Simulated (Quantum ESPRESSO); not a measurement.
# Grüneisen parameters and expansion of NaF (Fm-3m), part 2 of 8

Aim: how the vibrations of NaF shift with volume, and the expansion that follows.

Measurements to reproduce:
- volume expansion coefficient 95.1 1e-6/K and heat capacity C_P per formula unit 46.9 J/mol/K near room temperature (given in “High-Throughput Prediction of Finite-Temperature Properties using the Quasi-Harmonic Approximation”, 2016, arXiv:1603.06924)
- volume expansion coefficient 102.6 1e-6/K near room temperature (given in “Descriptors for thermal expansion in solids”, 2017, arXiv:1701.03966)

Quantum ESPRESSO 7.5; DFT PBEsol, scalar-relativistic, plane waves, GBRV ultrasoft pseudopotentials.

So far. Step 2 (Probe on a coarse mesh): The start is under 0.17 GPa at this level and looks like an insulator or semiconductor on this mesh.

## (3) Relaxation

Phonons are second derivatives about a minimum, so cell and atoms are relaxed first, inside the symmetry of the start.

Input file relax.in:

```
&CONTROL
  calculation   = 'vc-relax'
  prefix        = 'x'
  outdir        = './tmp'
  pseudo_dir    = './pseudo'
  tprnfor       = .true.
  tstress       = .true.
  forc_conv_thr = 2.0d-05
  etot_conv_thr = 1.0d-07
  nstep         = 40
/
&SYSTEM
  ibrav       = 0
  nat         = 2
  ntyp        = 2
  ecutwfc     = 45.0
  ecutrho     = 270.0
  occupations = 'fixed'
  nbnd        = 10
/
&ELECTRONS
  conv_thr         = 1.0d-11
  mixing_beta      = 0.7
  electron_maxstep = 100
/
&IONS
/
&CELL
  press_conv_thr = 0.1
/
ATOMIC_SPECIES
 Na     22.9898  Na.upf
 F      18.9984  F.upf
CELL_PARAMETERS angstrom
     0.000000000    2.320000000    2.320000000
     2.320000000    0.000000000    2.320000000
     2.320000000    2.320000000    0.000000000
ATOMIC_POSITIONS crystal
 Na     0.000000000   0.000000000   0.000000000
 F      0.500000000   0.500000000   0.500000000
K_POINTS automatic
 8 8 8 0 0 0
```

Launch:

```
$ OMP_NUM_THREADS=1 mpirun -n 8 pw.x -nk 8 -in relax.in > relax.out
```

The program printed:

```text
[banner, memory and clock lines left out]
Program PWSCF v.7.5

     Message from routine setup:
     using ibrav=0 with symmetry is DISCOURAGED, use correct ibrav instead

     G-vector sticks info

     bravais-lattice index     =            0
     lattice parameter (alat)  =       6.2001  a.u.
     unit-cell volume          =     168.5352 (a.u.)^3
     number of atoms/cell      =            2
     number of atomic types    =            2
     number of electrons       =        16.00
     number of Kohn-Sham states=           10
     kinetic-energy cutoff     =      45.0000  Ry
     charge density cutoff     =     270.0000  Ry
     scf convergence threshold =      1.0E-11
     mixing beta               =       0.7000
     number of iterations used =            8  plain     mixing
     energy convergence thresh.=      1.0E-07
     force convergence thresh. =      2.0E-05
     press convergence thresh. =      1.0E-01
     Exchange-correlation= SLA  PW   PSX  PSC
                           (   1   4  10   8   0   0   0)
     nstep                     =           40

     celldm(1)=   6.200145  celldm(2)=   0.000000  celldm(3)=   0.000000
     celldm(4)=   0.000000  celldm(5)=   0.000000  celldm(6)=   0.000000

     crystal axes: (cart. coord. in units of alat)
               a(1) = (   0.000000   0.707107   0.707107 )
               a(2) = (   0.707107   0.000000   0.707107 )
               a(3) = (   0.707107   0.707107   0.000000 )

     reciprocal axes: (cart. coord. in units 2 pi/alat)
               b(1) = ( -0.707107  0.707107  0.707107 )
               b(2) = (  0.707107 -0.707107  0.707107 )
               b(3) = (  0.707107  0.707107 -0.707107 )

     PseudoPot. # 1 for Na read from file:
     ./pseudo/Na.upf
     Pseudo is Ultrasoft, Zval =  9.0
     Using radial grid of  819 points,  5 beta functions with:
                l(1) =   0
                l(2) =   0
                l(3) =   1
                l(4) =   1
                l(5) =   2
     Q(r) pseudized with  8 coefficients,  rinner =    1.250   1.250   1.250
                                                       1.250   1.250

     PseudoPot. # 2 for F  read from file:
     ./pseudo/F.upf
     Pseudo is Ultrasoft, Zval =  7.0
     Using radial grid of  799 points,  4 beta functions with:
                l(1) =   0
                l(2) =   0
                l(3) =   1
                l(4) =   1
     Q(r) pseudized with  8 coefficients,  rinner =    0.950   0.950   0.950

     atomic species   valence    mass     pseudopotential
     Na                9.00    22.98980     Na( 1.00)
     F                 7.00    18.99840     F ( 1.00)

     48 Sym. Ops., with inversion, found

   Cartesian axes

     site n.     atom                  positions (alat units)
         1        Na     tau(   1) = (   0.0000000   0.0000000   0.0000000  )
         2        F      tau(   2) = (   0.7071068   0.7071068   0.7071068  )

     number of k points=    29
                       cart. coord. in units 2pi/alat
        k(    1) = (   0.0000000   0.0000000   0.0000000), wk =   0.0039062
        k(    2) = (   0.0883883   0.0883883  -0.0883883), wk =   0.0312500
        k(    3) = (   0.1767767   0.1767767  -0.1767767), wk =   0.0312500
        k(    4) = (   0.2651650   0.2651650  -0.2651650), wk =   0.0312500
        k(    5) = (  -0.3535534  -0.3535534   0.3535534), wk =   0.0156250
        k(    6) = (   0.1767767   0.0000000   0.0000000), wk =   0.0234375
        k(    7) = (   0.2651650   0.0883883  -0.0883883), wk =   0.0937500
        k(    8) = (   0.3535534   0.1767767  -0.1767767), wk =   0.0937500
        k(    9) = (  -0.2651650  -0.4419417   0.4419417), wk =   0.0937500
        k(   10) = (  -0.1767767  -0.3535534   0.3535534), wk =   0.0937500
        k(   11) = (  -0.0883883  -0.2651650   0.2651650), wk =   0.0937500
        k(   12) = (   0.0000000  -0.1767767   0.1767767), wk =   0.0468750
        k(   13) = (   0.3535534   0.0000000   0.0000000), wk =   0.0234375
        k(   14) = (   0.4419417   0.0883883  -0.0883883), wk =   0.0937500
        k(   15) = (  -0.1767767  -0.5303301   0.5303301), wk =   0.0937500
        k(   16) = (  -0.0883883  -0.4419417   0.4419417), wk =   0.0937500
[...]
Dense  grid:    12627 G-vectors     FFT dimensions: (  36,  36,  36)

     Smooth grid:     6855 G-vectors     FFT dimensions: (  27,  27,  27)

     Initial potential from superposition of free atoms

     starting charge      15.9936, renormalised to      16.0000
     Starting wfcs are    9 randomized atomic wfcs +    1 random wfcs

     per-process dynamical memory:    17.6 Mb

     Self-consistent Calculation

     iteration #  1     ecut=    45.00 Ry     beta= 0.70
     Davidson diagonalization with overlap
     ethr =  1.00E-02,  avg # of iterations =  4.5

     total energy              =    -143.82863101 Ry
     estimated scf accuracy    <       0.19806737 Ry

     iteration #  2     ecut=    45.00 Ry     beta= 0.70
     Davidson diagonalization with overlap
     ethr =  1.24E-03,  avg # of iterations =  2.0

     total energy              =    -143.87140392 Ry
     estimated scf accuracy    <       0.21841389 Ry

     iteration #  3     ecut=    45.00 Ry     beta= 0.70
     Davidson diagonalization with overlap
     ethr =  1.24E-03,  avg # of iterations =  2.0

     total energy              =    -143.91530573 Ry
     estimated scf accuracy    <       0.00140475 Ry

     iteration #  4     ecut=    45.00 Ry     beta= 0.70
     Davidson diagonalization with overlap
     ethr =  8.78E-06,  avg # of iterations =  2.7

     total energy              =    -143.91550031 Ry
     estimated scf accuracy    <       0.00003481 Ry

     iteration #  5     ecut=    45.00 Ry     beta= 0.70
     Davidson diagonalization with overlap
     ethr =  2.18E-07,  avg # of iterations =  2.2

     total energy              =    -143.91550481 Ry
     estimated scf accuracy    <       0.00000202 Ry

     iteration #  6     ecut=    45.00 Ry     beta= 0.70
     Davidson diagonalization with overlap
     ethr =  1.26E-08,  avg # of iterations =  2.0

     total energy              =    -143.91550514 Ry
     estimated scf accuracy    <       0.00000039 Ry

     iteration #  7     ecut=    45.00 Ry     beta= 0.70
     Davidson diagonalization with overlap
     ethr =  2.43E-09,  avg # of iterations =  1.0

     total energy              =    -143.91550516 Ry
     estimated scf accuracy    <          6.1E-09 Ry

     iteration #  8     ecut=    45.00 Ry     beta= 0.70
     Davidson diagonalization with overlap
     ethr =  3.82E-11,  avg # of iterations =  2.0

[...]
Using radial grid of  819 points,  5 beta functions with:
                l(1) =   0
                l(2) =   0
                l(3) =   1
                l(4) =   1
                l(5) =   2
     Q(r) pseudized with  8 coefficients,  rinner =    1.250   1.250   1.250
[...]
PseudoPot. # 2 for F  read from file:
     ./pseudo/F.upf
     Pseudo is Ultrasoft, Zval =  7.0
     Using radial grid of  799 points,  4 beta functions with:
                l(1) =   0
                l(2) =   0
                l(3) =   1
                l(4) =   1
     Q(r) pseudized with  8 coefficients,  rinner =    0.950   0.950   0.950

     atomic species   valence    mass     pseudopotential
     Na                9.00    22.98980     Na( 1.00)
     F                 7.00    18.99840     F ( 1.00)

     48 Sym. Ops., with inversion, found

   Cartesian axes

     site n.     atom                  positions (alat units)
         1        Na     tau(   1) = (  -0.0000000   0.0000000   0.0000000  )
         2        F      tau(   2) = (   0.7079007   0.7079007   0.7079007  )

     number of k points=    29
                       cart. coord. in units 2pi/alat
[...]
k(   22) = (   0.3531569   0.1765784  -0.0000000), wk =   0.0937500
        k(   23) = (  -0.2648677  -0.4414461   0.6180246), wk =   0.1875000
        k(   24) = (  -0.1765784  -0.3531569   0.5297353), wk =   0.0937500
        k(   25) = (  -0.1765784  -0.5297353   0.7063138), wk =   0.0937500
        k(   26) = (  -0.0882892  -0.4414461   0.6180246), wk =   0.1875000
        k(   27) = (   0.0000000  -0.3531569   0.5297353), wk =   0.0937500
        k(   28) = (  -0.7063138   0.1765784   0.0000000), wk =   0.0468750
        k(   29) = (  -0.7063138   0.3531569   0.0000000), wk =   0.0234375

     Dense  grid:    12627 G-vectors     FFT dimensions: (  36,  36,  36)

     Smooth grid:     6855 G-vectors     FFT dimensions: (  27,  27,  27)

     Initial potential from superposition of free atoms

     starting charge      15.9936, renormalised to      16.0000
     Starting wfcs are    9 randomized atomic wfcs +    1 random wfcs

     per-process dynamical memory:    18.8 Mb

     Self-consistent Calculation

[...]
total energy              =    -143.91531992 Ry
[...]
iteration #  4     ecut=    45.00 Ry     beta= 0.70
     Davidson diagonalization with overlap
     ethr =  8.74E-06,  avg # of iterations =  2.0

     total energy              =    -143.91550780 Ry
     estimated scf accuracy    <       0.00002562 Ry

     iteration #  5     ecut=    45.00 Ry     beta= 0.70
     Davidson diagonalization with overlap
     ethr =  1.60E-07,  avg # of iterations =  2.0

     total energy              =    -143.91551059 Ry
     estimated scf accuracy    <       0.00000160 Ry

     iteration #  6     ecut=    45.00 Ry     beta= 0.70
     Davidson diagonalization with overlap
     ethr =  1.00E-08,  avg # of iterations =  2.0

     total energy              =    -143.91551087 Ry
     estimated scf accuracy    <       0.00000022 Ry

     iteration #  7     ecut=    45.00 Ry     beta= 0.70
     Davidson diagonalization with overlap
     ethr =  1.35E-09,  avg # of iterations =  1.8

     total energy              =    -143.91551088 Ry
     estimated scf accuracy    <          3.1E-09 Ry

     iteration #  8     ecut=    45.00 Ry     beta= 0.70
     Davidson diagonalization with overlap
     ethr =  1.91E-11,  avg # of iterations =  2.0

     total energy              =    -143.91551089 Ry
     estimated scf accuracy    <          4.9E-10 Ry

     iteration #  9     ecut=    45.00 Ry     beta= 0.70
     Davidson diagonalization with overlap
     ethr =  3.08E-12,  avg # of iterations =  2.0

     total energy              =    -143.91551089 Ry
     estimated scf accuracy    <          2.4E-11 Ry

     iteration # 10     ecut=    45.00 Ry     beta= 0.70
     Davidson diagonalization with overlap
     ethr =  1.51E-13,  avg # of iterations =  2.0

     total energy              =    -143.91551089 Ry
     estimated scf accuracy    <          6.7E-13 Ry

     iteration # 11     ecut=    45.00 Ry     beta= 0.70
     Davidson diagonalization with overlap
     ethr =  1.00E-13,  avg # of iterations =  1.0

     End of self-consistent calculation

          k = 0.0000 0.0000 0.0000 (   869 PWs)   bands (ev):

[...]
k = 0.1766 0.1766-0.1766 (   878 PWs)   bands (ev):

[...]
k = 0.2649 0.2649-0.2649 (   863 PWs)   bands (ev):

[...]
k = 0.1766 0.0000-0.0000 (   881 PWs)   bands (ev):

[...]
k = 0.2649 0.0883-0.0883 (   864 PWs)   bands (ev):

[...]
k = 0.3532 0.1766-0.1766 (   862 PWs)   bands (ev):

[...]
k = 0.3532 0.0000-0.0000 (   849 PWs)   bands (ev):

[...]
k = 0.4414 0.0883-0.0883 (   857 PWs)   bands (ev):

[...]
k =-0.0883-0.4414 0.4414 (   861 PWs)   bands (ev):

[...]
k =-0.0000-0.3532 0.3532 (   867 PWs)   bands (ev):

[...]
k = 0.5297-0.0000 0.0000 (   858 PWs)   bands (ev):

[...]
k =-0.0883-0.6180 0.6180 (   857 PWs)   bands (ev):

[...]
k = 0.0000-0.5297 0.5297 (   858 PWs)   bands (ev):

[...]
k =-0.7063-0.0000 0.0000 (   846 PWs)   bands (ev):

[...]
k = 0.3532 0.1766-0.0000 (   859 PWs)   bands (ev):

   -46.1429 -18.8191 -18.2305 -18.2085 -17.6629  -0.3954   0.3260   0.4354
     9.6515  15.0051

          k =-0.2649-0.4414 0.6180 (   863 PWs)   bands (ev):

   -46.1392 -18.8622 -18.2454 -18.2180 -17.5828  -0.5998   0.1426   0.3477
    11.1131  14.0173

          k =-0.1766-0.3532 0.5297 (   848 PWs)   bands (ev):

   -46.1376 -18.8778 -18.2485 -18.2251 -17.5517  -0.6719   0.0636   0.3089
    12.2184  13.1639

          k =-0.1766-0.5297 0.7063 (   863 PWs)   bands (ev):

   -46.1377 -18.6941 -18.2511 -18.2475 -17.7466  -0.5460   0.1590   0.2562
    11.7001  14.0309

          k =-0.0883-0.4414 0.6180 (   859 PWs)   bands (ev):

   -46.1362 -18.6998 -18.2847 -18.2524 -17.6978  -0.4510  -0.0961   0.2070
    13.0261  13.5337

          k = 0.0000-0.3532 0.5297 (   864 PWs)   bands (ev):

   -46.1368 -18.7756 -18.2800 -18.2369 -17.6292  -0.4429  -0.1471   0.2551
    12.4435  13.8172

          k =-0.7063 0.1766 0.0000 (   860 PWs)   bands (ev):

   -46.1356 -18.5176 -18.3213 -18.2597 -17.8593  -0.5305   0.0934   0.1570
    13.5936  13.6925

          k =-0.7063 0.3532 0.0000 (   876 PWs)   bands (ev):

   -46.1356 -18.6432 -18.2904 -18.2904 -17.7164  -0.2355  -0.2355   0.0738
    13.6400  13.6400

     highest occupied, lowest unoccupied level (ev):     0.6520    6.7701

!    total energy              =    -143.91551089 Ry
     estimated scf accuracy    <          8.7E-15 Ry

     The total energy is the sum of the following terms:
     one-electron contribution =     -87.00939334 Ry
     hartree contribution      =      50.08980262 Ry
     xc contribution           =     -23.45480525 Ry
     ewald contribution        =     -83.54111491 Ry

     convergence has been achieved in  11 iterations

     Forces acting on atoms (cartesian axes, Ry/au):

     atom    1 type  1   force =    -0.00000000    0.00000000   -0.00000000
     atom    2 type  2   force =    -0.00000000    0.00000000    0.00000000

     Total force =     0.000000     Total SCF correction =     0.000000

     Computing stress (Cartesian axis) and pressure

          total   stress  (Ry/bohr**3)                   (kbar)     P=        0.01
   0.00000006  -0.00000000  -0.00000000            0.01       -0.00       -0.00
  -0.00000000   0.00000006  -0.00000000           -0.00        0.01       -0.00
  -0.00000000  -0.00000000   0.00000006           -0.00       -0.00        0.01

     XML data file, charge density, pseudopotentials, collected wavefunctions
```

Elapsed: 4.9 s, on 8 MPI ranks of Arm Neoverse V2, shared host.

Step by step:

| step | energy less that of the first step (eV) | largest force (eV/Å) | volume (Å³) |
| --- | --- | --- | --- |
| 1 | 0.0000 | 0.0000 | 24.97 |
| 2 | 0.0000 | 0.0000 | 25.00 |
| 3 | 0.0000 | 0.0000 | 25.02 |
| 4 | 0.0000 | 0.0000 | 25.05 |
| 5 | 0.0000 | 0.0000 | 25.06 |
| 6 | -0.0001 | 0.0000 | 25.06 |

| conventional cell, symmetrised | before | after | change |
| --- | --- | --- | --- |
| a (Å) | 4.640 | 4.645 | +0.1 % |
| b (Å) | 4.640 | 4.645 | +0.1 % |
| c (Å) | 4.640 | 4.645 | +0.1 % |
| volume (Å³/atom) | 12.49 | 12.53 | +0.3 % |

Final coordinates:

```xyz
2
Lattice="0.0000 2.3226 2.3226 2.3226 0.0000 2.3226 2.3226 2.3226 0.0000" Properties=species:S:1:pos:R:3 pbc="T T T"
Na    0.0000    0.0000    0.0000
F     2.3226    2.3226    2.3226
```

Numbers from this step:

```yaml
volume_per_atom: 12.53 Å³
pressure: 0.001 GPa
gap_on_the_k_mesh: 6.118 eV
```

After the last step pw.x solved the final cell once more on a basis chosen for it, which moves the energy without moving the atoms.

(Part 2 of 8 ends here.)

[Logs are printed without paths, hosts, clocks, repeated set-up lines and the standing remarks that a program may print on its own settings, such as how far it seeks lower states.]

[Hosts, paths, dates, database ids (printed as entryN), source tags and the programs' standing remarks are cut or masked in the printed files.]

[A step with changed settings may run another functional than the one named; its input shows which.]

[Of the runs on displaced cells, only some may be shown.]
